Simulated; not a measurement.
## AlP (F-43m) under uniaxial strain along [001]

Wanted: the shifts of the zone-centre modes of AlP (F-43m) with strain.

Calculated with an electronic-structure code; DFT LDA, scalar-relativistic, plane waves, PAW; PAW set soft_1.

The database entry behind the starting cell differs from later determinations by our own check (0.1 to 0.3 % short, probably kX units), so it need not match the best structure at ambient conditions.

## Step 1: The starting structure

Symmetry: F-43m, No. 216, cubic system. The conventional cell has a = 5.451 Å, b = 5.451 Å, c = 5.451 Å, α = 90.00°, β = 90.00°, γ = 90.00°. Nearest to Al lie 4 P at 2.36 Å. Nearest to P lie 4 Al at 2.36 Å. Farther neighbours are not listed.

## Step 2: Relaxation

The cell and atoms are relaxed, since residual forces and stress would shift the frequencies.

The input, input.yaml:

```yaml
crystal:
  lattice:
    - [0.0, 2.7255, 2.7255]
    - [2.7255, 0.0, 2.7255]
    - [2.7255, 2.7255, 0.0]
  atoms:
    - { symbol: Al, position: [0.0, 0.0, 0.0] }
    - { symbol: P, position: [0.75, 0.75, 0.75] }
kpoints:
  mp_grid: { grid: [8, 8, 8] }
hamiltonian:
  xc: lda
  pseudopotentials: { kind: paw, paw: { folder: soft_1 }, xc_functional: pbe }
scf:
  occupations: { method: gaussian, width: 0.02 }
output:
  forces: true
  stress: true
  eigenvalues: true
relax:
  adjacent_minimum: "off"
  f_tol: 0.005
  max_steps: 80
  cell: { stress_tol: 0.05 }
```

The run is started by

```console
$ dft run input.yaml --threads 4 --pin off --max-ram 10240MiB --backend cpu --events-out ev --progress --plain --runs-dir out
```

Numbers of over 12 decimals in the logs are rounded to 6 here.

The log of the run:

```text
Engine: dft, aarch64-unknown-linux-gnu
Pseudopotentials: kind: paw
Pseudopotential: Al, paw, valence charge 3, recommended cutoff 420 eV (normal), soft_1/Al.paw
Pseudopotential: P, paw, valence charge 5, recommended cutoff 420 eV (normal), soft_1/P.paw
Functional definition: SPW92
  exchange = slater_x
  correlation = pw_c
Crystal: 2 atoms, lattice volume = 40.492 Å³
Basis set: ecut = 420 eV, 749 PW (Γ)
Bands: 8, of which v1, the nominal top of the filled ones, is band 4 counted from 1 (3 counted from 0)
Symmetry: 24 space group operations
Space group: F-43m (ITA 216), of the structure as read, at distance tolerance 3.4e-5 Å
k-points: 29 of 512 (time reversal used)
Non-local potential: Al, projectors of the file, l = 0: 2, l = 1: 2, l = 2: 1
Non-local potential: P, projectors of the file, l = 0: 2, l = 1: 2, l = 2: 1
PAW form: soft (Blöchl's): semilocal exchange-correlation on the pseudo side does not see the compensation charge
PAW frozen core: Al, regenerated for the run's functional, and the local potential with it (the file was generated under x = pbe(κ = 0.804, μ = 0.219515), c = pbe(β = 0.066725))
PAW frozen core: P, regenerated for the run's functional, and the local potential with it (the file was generated under x = pbe(κ = 0.804, μ = 0.219515), c = pbe(β = 0.066725))
PAW one-centre angular grid: Al, 110 points (default); XC on 64 Gauss nodes
PAW one-centre angular grid: P, 110 points (default); XC on 64 Gauss nodes
Initial density: superposition of atomic densities (chi_scale 0.1, normalization cell, long waves kept (reshape's long-wave potential 0.00 eV rms))
Initial wavefunctions: pseudopotential atomic-orbital guess
Functional: x = slater, c = lda
SCF iter   1: F=—  HF=-1240.417990 eV  |F-HF|=—  |Δ(HF+E_count)|=         —  Δρ=4.47e-2  dr2=1.06e0  ethr=3.10e-3  ⟨swp⟩=6.4  Hψ=2305  notcnv=0
preconditioner: auto → none  [insulator: Δε(μ)=2.144 eV  Ē_g=10.197 eV  σ=0.020 eV  W_gap=1.00  n_scr=8 (ndim 8)  ℏωp=16.5 eV  f_vac=0.000  D(μ)=0.00/eV (n_scr^D=0)  ε∞_Penn≈3.6]
SCF iter   2: F=—  HF=-1240.071000 eV  |F-HF|=—  |Δ(HF+E_count)|=   3.47e-1  Δρ=1.79e-2  dr2=9.11e-2  ethr=3.10e-3  ⟨swp⟩=3.4  Hψ=750  notcnv=0
SCF iter   3: F=—  HF=-1240.042629 eV  |F-HF|=—  |Δ(HF+E_count)|=   2.84e-2  Δρ=5.96e-3  dr2=1.13e-2  ethr=1.14e-3  ⟨swp⟩=2.1  Hψ=348  notcnv=0
SCF iter   4: F=—  HF=-1240.039156 eV  |F-HF|=—  |Δ(HF+E_count)|=   3.47e-3  Δρ=5.13e-4  dr2=1.10e-4  ethr=1.41e-4  ⟨swp⟩=2.9  Hψ=388  notcnv=0
SCF iter   5: F=—  HF=-1240.039133 eV  |F-HF|=—  |Δ(HF+E_count)|=   2.36e-5  Δρ=4.45e-5  dr2=8.83e-7  ethr=1.37e-6  ⟨swp⟩=2.7  Hψ=355  notcnv=0
SCF iter   6: F=—  HF=-1240.039133 eV  |F-HF|=—  |Δ(HF+E_count)|=   2.49e-7  Δρ=1.56e-5  dr2=7.41e-8  ethr=1.25e-9  ⟨swp⟩=7.9  Hψ=1525  notcnv=0
SCF iter   7: F=-1240.039133 eV  HF=-1240.039133 eV  |F-HF|=3.72e-10  |Δ(HF+E_count)|=   2.34e-8  Δρ=1.45e-6  dr2=8.03e-10  ethr=9.27e-10  ⟨swp⟩=3.0  Hψ=860  notcnv=0
SCF 1 converged in 7 iterations: F = -1240.039133 eV  dr2 = 8.03e-10
  greatest PAW one-centre occupation: 0.770 electrons in one spin orbital (limit 2), on the P atom at site 1 (counted from 0), in its partial waves of l = 0
relax step   1: F+E_penalty+E_count = -1240.03913304 eV  Δ(F+E_penalty+E_count) = +0.000e0 eV  max|allowed force component| = 1.758e-16 eV/Å  Δτ_max = 0.0000 Å  P = -0.831 GPa  Ω = 40.492 Å³  (7 SCF iters, dr2 threshold 1.00e-7 eV, accepted)
Crystal: 2 atoms, lattice volume = 40.212 Å³
Initial density: handed on by an earlier stage of this run
Initial wavefunctions: those handed on with the density
iter 1 solved again at ethr=1.44e-6 eV; its pass at ethr=3.10e-3 eV (dr2=1.16e-4 eV) is discarded
SCF iter   1: F=—  HF=-1240.040131 eV  |F-HF|=—  |Δ(HF+E_count)|=         —  Δρ=4.18e-4  dr2=1.17e-4  ethr=1.44e-6  ⟨swp⟩=2.4  Hψ=2245  notcnv=0
preconditioner: auto → none  [insulator: Δε(μ)=1.431 eV  Ē_g=9.942 eV  σ=0.020 eV  W_gap=1.00  n_scr=8 (ndim 8)  ℏωp=16.6 eV  f_vac=0.000  D(μ)=0.00/eV (n_scr^D=0)  ε∞_Penn≈3.8]
SCF iter   2: F=—  HF=-1240.040087 eV  |F-HF|=—  |Δ(HF+E_count)|=   4.42e-5  Δρ=1.38e-4  dr2=8.42e-6  ethr=1.44e-6  ⟨swp⟩=2.3  Hψ=352  notcnv=0
SCF iter   3: F=—  HF=-1240.040083 eV  |F-HF|=—  |Δ(HF+E_count)|=   3.95e-6  Δρ=3.72e-5  dr2=6.96e-7  ethr=1.05e-7  ⟨swp⟩=2.0  Hψ=327  notcnv=0
SCF iter   4: F=-1240.040083 eV  HF=-1240.040083 eV  |F-HF|=9.11e-9  |Δ(HF+E_count)|=   3.10e-7  Δρ=7.74e-6  dr2=1.80e-8  ethr=2.50e-9  ⟨swp⟩=6.6  Hψ=1353  notcnv=0
SCF 2 converged in 4 iterations: F = -1240.040083 eV  dr2 = 1.80e-8
relax step   2: F+E_penalty+E_count = -1240.04008281 eV  Δ(F+E_penalty+E_count) = -9.498e-4 eV  max|allowed force component| = 4.395e-17 eV/Å  Δτ_max = 0.0000 Å  P = -0.220 GPa  Ω = 40.212 Å³  energy of the carried Pulay correction = +2.813e-5 eV  (4 SCF iters, dr2 threshold 2.00e-7 eV, accepted)
Crystal: 2 atoms, lattice volume = 40.112 Å³
iter 1 solved again at ethr=1.87e-7 eV; its pass at ethr=3.10e-3 eV (dr2=1.50e-5 eV) is discarded
SCF iter   1: F=—  HF=-1240.040167 eV  |F-HF|=—  |Δ(HF+E_count)|=         —  Δρ=1.51e-4  dr2=1.51e-5  ethr=1.87e-7  ⟨swp⟩=2.4  Hψ=2207  notcnv=0
preconditioner: auto → none  [insulator: Δε(μ)=1.421 eV  Ē_g=9.952 eV  σ=0.020 eV  W_gap=1.00  n_scr=8 (ndim 8)  ℏωp=16.6 eV  f_vac=0.000  D(μ)=0.00/eV (n_scr^D=0)  ε∞_Penn≈3.8]
SCF iter   2: F=—  HF=-1240.040161 eV  |F-HF|=—  |Δ(HF+E_count)|=   5.72e-6  Δρ=5.14e-5  dr2=1.13e-6  ethr=1.87e-7  ⟨swp⟩=2.2  Hψ=349  notcnv=0
SCF iter   3: F=-1240.040160 eV  HF=-1240.040160 eV  |F-HF|=5.95e-8  |Δ(HF+E_count)|=   5.35e-7  Δρ=1.40e-5  dr2=9.73e-8  ethr=1.51e-9  ⟨swp⟩=6.9  Hψ=1404  notcnv=0
SCF 3 converged in 3 iterations: F = -1240.040160 eV  dr2 = 9.73e-8
relax step   3: F+E_penalty+E_count = -1240.04016041 eV  Δ(F+E_penalty+E_count) = -7.760e-5 eV  max|allowed force component| = 6.476e-17 eV/Å  Δτ_max = 0.0000 Å  P = +0.003 GPa  Ω = 40.112 Å³  energy of the carried Pulay correction = +3.821e-5 eV  (3 SCF iters, dr2 threshold 1.21e-7 eV, accepted)
Initial wavefunctions: pseudopotential atomic-orbital guess (no wavefunctions were taken with the density)
iter 1 solved again at ethr=4.15e-7 eV; its pass at ethr=3.10e-3 eV (dr2=3.32e-5 eV) is discarded
SCF iter   1: F=—  HF=-1240.040119 eV  |F-HF|=—  |Δ(HF+E_count)|=         —  Δρ=1.46e-5  dr2=9.30e-8  ethr=4.15e-7  ⟨swp⟩=3.3  Hψ=3086  notcnv=0
preconditioner: auto → none  [insulator: Δε(μ)=1.419 eV  Ē_g=9.951 eV  σ=0.020 eV  W_gap=1.00  n_scr=8 (ndim 8)  ℏωp=16.6 eV  f_vac=0.000  D(μ)=0.00/eV (n_scr^D=0)  ε∞_Penn≈3.8]
SCF iter   2: F=—  HF=-1240.040120 eV  |F-HF|=—  |Δ(HF+E_count)|=   3.83e-7  Δρ=7.60e-6  dr2=1.61e-8  ethr=1.16e-9  ⟨swp⟩=2.7  Hψ=361  notcnv=0
SCF iter   3: F=—  HF=-1240.040120 eV  |F-HF|=—  |Δ(HF+E_count)|=   5.49e-9  Δρ=1.77e-6  dr2=2.02e-9  ethr=2.01e-10  ⟨swp⟩=2.2  Hψ=321  notcnv=0
SCF iter   4: F=—  HF=-1240.040120 eV  |F-HF|=—  |Δ(HF+E_count)|=  6.76e-10  Δρ=2.97e-7  dr2=2.20e-11  ethr=2.53e-11  ⟨swp⟩=2.6  Hψ=341  notcnv=0
SCF iter   5: F=-1240.040120 eV  HF=-1240.040120 eV  |F-HF|=0.00e0  |Δ(HF+E_count)|=  3.18e-12  Δρ=3.69e-8  dr2=5.55e-13  ethr=1.00e-12  ⟨swp⟩=6.8  Hψ=1214  notcnv=0
SCF 4 converged in 5 iterations: F = -1240.040120 eV  dr2 = 5.55e-13
relax step   4: F+E_penalty+E_count = -1240.04011971 eV  Δ(F+E_penalty+E_count) = +4.070e-5 eV  max|allowed force component| = 6.245e-17 eV/Å  Δτ_max = 0.0000 Å  P = +0.001 GPa  Ω = 40.112 Å³  stress off target by 1.42e-3 GPa  SCF on the basis re-selected at this cell (its energy is not comparable with the rows above)  (5 SCF iters)
basis re-selected at this cell: Δ(F+E_penalty+E_count) = +4.070e-5 eV, ΔP = -0.001 GPa vs the last step (what re-selecting the basis moved, of the pressure what is left beyond the Pulay correction that the steps carried, after the strain that the cell walked since its last selection, with what the two solves' SCF thresholds leave and, on support functions, any second-order correction that the steps lacked; it is no m [...]
SCF converged after 5 iterations
Free energy (F): -1240.040120 eV
Harris-Foulkes:  -1240.040120 eV  (|F-HF|=0.00e0)
Internal energy: -1240.040120 eV  (E = F + TS)
E sigma→0 (E₀):  -1240.040120 eV
Fermi energy:    5.702129 eV
--- Per-component energies (eV) ---
  E_band       = 3.987774
  E_kinetic    = 92.577054
  E_local      = -78.920864  (includes V_loc(G=0)·N_el)
  E_nonlocal   = 44.634650
  E_hartree    = 24.620898
  E_xc         = -110.043375
  E_vxc        = -91.315280  (∫ρ·V_xc dr)
  E_paw        = -974.659608  (= ΣΔE_a)
  E_vpaw       = -12.229575  (= ΣTr[D̂ρ^β])
  E_aug_tail   = -0.000004  (compensation charges beyond the density's cutoff)
  E_ewald      = -238.421940
  E_core_change = 0.173068  (= ΣΔE_core)
  E_smearing   = -0.000000  (= −TS)
  E_closure    = 0.000000  (closes the sum)
  Σ components = -1240.040120   (vs F -1240.040120, Δ=0.00e0)
--- Forces (eV/Å), atoms counted from 1 ---
  atom   1  Al     0.00000000     0.00000000     0.00000000
  atom   2  P      0.00000000    -0.00000000    -0.00000000
  max |Σ_I F_I| component: 1.85e-17 eV/Å
--- Stress (GPa, compression-positive) ---
        0.001417       0.000000       0.000000
        0.000000       0.001417       0.000000
       -0.000000       0.000000       0.001417
  P = ⅓ Tr σ = 0.0014 GPa (0.014 kbar)
--- Band table (eV; the first three rows and the last of 29) ---
  k-point 0: bands = ["-6.5965", "4.9928", "4.9928", "4.9928", "8.2183", "9.4871", "9.4871", "9.4871"]
  k-point 1: bands = ["-6.4206", "3.7409", "4.8414", "4.8414", "8.6304", "9.7737", "9.7737", "10.0205"]
  k-point 2: bands = ["-5.9244", "1.7580", "4.5426", "4.5426", "8.2298", "10.0750", "10.0750", "11.8605"]
  k-point 28: bands = ["-4.1317", "-0.0005", "1.7305", "2.0980", "9.2124", "10.9025", "11.0096", "11.2927"]
--- Relaxed structure (3 steps of the walk, 3 accepted, 1 SCFs on fresh bases) ---
  F+E_penalty+E_count = -1240.04011971 eV   max|allowed force component| = 6.245e-17 eV/Å   (the final SCF, on the basis selected at the relaxed cell)
  cell:  # Å, volume = 40.1120 Å³
    - [0, 2.716949, 2.716949]
    - [2.716949, 0, 2.716949]
    - [2.716949, 2.716949, 0]
  atoms:
    - { symbol: Al, position: [0, 0, 0] }
    - { symbol: P, position: [0.750000, 0.750000, 0.750000] }
```

It took 1.4 s on 4 threads of Arm Neoverse V2, shared host; peak memory 0.29 GiB.

Step by step:

```
step  energy less that of the first step (eV)  largest force component (eV/Å)  pressure (GPa)  volume (Å³)
   1                                   0.0000                          0.0000           -0.83        40.49
   2                                  -0.0010                          0.0000           -0.22        40.21
   3                                  -0.0010                          0.0000            0.00        40.11
  4*                                  -0.0010                          0.0000            0.00        40.11
```

Relaxation steps marked * repeat the geometry before them on a plane-wave basis chosen anew for their cell, so energy and pressure can jump there.

The run keeps the 24 symmetry operations that it works with, so distortions that break them were not tested.

```
conventional cell, symmetrised  before  after  change
                         a (Å)   5.451  5.434  -0.3 %
                         b (Å)   5.451  5.434  -0.3 %
                         c (Å)   5.451  5.434  -0.3 %
              volume (Å³/atom)   20.25  20.06  -0.9 %
```

Final coordinates:

```xyz
2
Lattice="0.0000 2.7169 2.7169 2.7169 0.0000 2.7169 2.7169 2.7169 0.0000" Properties=species:S:1:pos:R:3 pbc="T T T"
Al    0.0000    0.0000    0.0000
P     4.0754    4.0754    4.0754
```

Numbers from this step:

```
pressure          : 0.001417 GPa
gap on the k-mesh : 1.419 eV
volume per atom   : 20.06 Å³
```

In this step the volume went from 20.25 to 20.06 Å³/atom.

## Step 3: Tight relaxation

A first tight relaxation and response on 8×8×8 k points, not shown, drew a warning on the mesh, so the tight relaxation is repeated on 12×12×12 points.

The input, input.yaml:

```yaml
crystal:
  lattice:
    - [0.0, 2.7169490149, 2.7169490149]
    - [2.7169490149, 0.0, 2.7169490149]
    - [2.7169490149, 2.7169490149, 0.0]
  atoms:
    - { symbol: Al, position: [0.0, 0.0, 0.0] }
    - { symbol: P, position: [0.75, 0.75, 0.75] }
kpoints:
  mp_grid: { grid: [12, 12, 12] }
hamiltonian:
  xc: lda
  pseudopotentials: { kind: paw, paw: { folder: soft_1 }, xc_functional: pbe }
scf:
  occupations: { method: fixed }
output:
  forces: true
  stress: true
  eigenvalues: true
  write_density: true
  write_potential: true
  elf: true
  volumetric_format: npy
relax:
  adjacent_minimum: "off"
  f_tol: 0.001
  max_steps: 60
  cell: { stress_tol: 0.01 }
```

The log of the run:

```text
[...]
Crystal: 2 atoms, lattice volume = 40.112 Å³
Basis set: ecut = 420 eV, 749 PW (Γ)
Bands: 8, of which v1, the nominal top of the filled ones, is band 4 counted from 1 (3 counted from 0)
Symmetry: 24 space group operations
[...]
k-points: 72 of 1728 (time reversal used)
[...]
P = ⅓ Tr σ = -0.0036 GPa (-0.036 kbar)
--- Band table (eV; the first three rows and the last of 72) ---
[...]
--- Relaxed structure (1 steps of the walk, 1 accepted, 1 SCFs on fresh bases) ---
[...]
cell:  # Å, volume = 40.1120 Å³
    - [0.0, 2.7169490149, 2.7169490149]
    - [2.7169490149, 0.0, 2.7169490149]
    - [2.7169490149, 2.7169490149, 0.0]
  atoms:
    - { symbol: Al, position: [0.0, 0.0, 0.0] }
    - { symbol: P, position: [0.750000, 0.750000, 0.750000] }
[key lines of the parts left out:]
SCF converged after 5 iterations
Free energy (F): -1240.041252 eV
Fermi energy:    4.991891 eV
```

It took 1.8 s on 4 threads; peak memory 0.32 GiB; 6.5 s of CPU time.

Little changed from the start: no atom moved by 0.005 Å and no cell edge by 0.1 %.

Numbers from this step:

```
pressure : -0.003553 GPa
```

Electrostatic potential energy in the ac plane of a cell with a along [110], b along [-110] and c along [001] of the cube at fractional y = 0.000, with atoms of Al and P within 0.2 Å of it. With pseudopotentials it is smooth inside the atoms' cores, unlike the true potential.

Ten even steps from '0' (-43 eV) to '9' (10 eV), each cell a mean:
```
966899986798679999768
668999997666789999876
889999999888899999988
999999999999999999999
999999999999999999999
999999999999999999999
999999999999999999999
999988899999999889999
999743579999986336899
998500058999972002799
998400048999861001789
678620268767874114787
767876787676687667866
976899986799679999769
```
Columns run along a (7.7 Å; values clipped at the 3rd and 97th percentile), rows up along c (5.4 Å), edges of the conventional cell, whose origin can differ from the input's. Atoms in or near the plane, at fractional coordinates: Al at (0.50, 0.00), Al at (0.00, 0.00), P at (0.75, 0.25), P at (0.25, 0.25).

ELF in the ac plane of a cell with a along [110], b along [-110] and c along [001] of the cube at fractional y = 0.000, with atoms of Al and P within 0.2 Å of it. It is the smooth field of the valence electrons, not physical close to the nuclei.

Ten even steps from '_' (0.02) to '@' (0.92), each cell a mean:
```
____::====--====::______..--==----==--..__
..::::....__....::::....::::..____..::::..
----::__________::------::..________..::--
::....__________....::::..____________..::
__________________________________________
________......________________....________
______::==++==::__________..--++++--..____
____::++##%%##++::______..==**%%%%**==..__
__::++##########++::__..--**########**--..
..==####--..--####==..::**##++....++##**::
--**@@%%::__::%%@@**--++%%@@++____**@@%%==
--%%@@@@##--##@@@@%%--++@@@@@@==++@@@@@@++
..**@@@@@@%%@@@@@@++..--%%@@@@%%%%@@@@%%::
--..##%%######%%**..--..==%%%%####%%%%==..
```
Columns run along a (7.7 Å), rows up along c (5.4 Å), edges of the conventional cell, whose origin can differ from the input's. Atoms in or near the plane, at fractional coordinates: Al at (0.50, 0.00), Al at (0.00, 0.00), P at (0.75, 0.25), P at (0.25, 0.25).

Valence density in the ac plane of a cell with a along [110], b along [-110] and c along [001] of the cube at fractional y = 0.000, with atoms of Al and P within 0.2 Å of it. It is the smooth field of the valence electrons, not physical close to the nuclei.

Ten even steps from '0' (0.02 e/Å³) to '9' (0.77 e/Å³), each cell a mean:
```
011111111100111111110
111000001111110000111
110000000111100000011
100000000011000000001
000000000000000000000
000000000000000000000
000011100000001111000
000234320000013443100
002478742000136886310
013764673101257447521
125951585211378228731
236997995322479779742
124677764211357776531
013333332100233333320
```
Columns run along a (7.7 Å), rows up along c (5.4 Å), edges of the conventional cell, whose origin can differ from the input's. Atoms in or near the plane, at fractional coordinates: Al at (0.50, 0.00), Al at (0.00, 0.00), P at (0.75, 0.25), P at (0.25, 0.25).

The forces vanish by symmetry and the pressure is -0.004 GPa, within the tolerances set. The cell now holds 20.06 Å³/atom.

(Part 1 of 3 ends here.)

[Logs are printed without paths, hosts, clocks, repeated set-up lines and the standing remarks that a program may print on its own settings, such as how far it seeks lower states.]

[Hosts, paths, dates, database ids (printed as entryN), source tags and the programs' standing remarks are cut or masked in the printed files.]
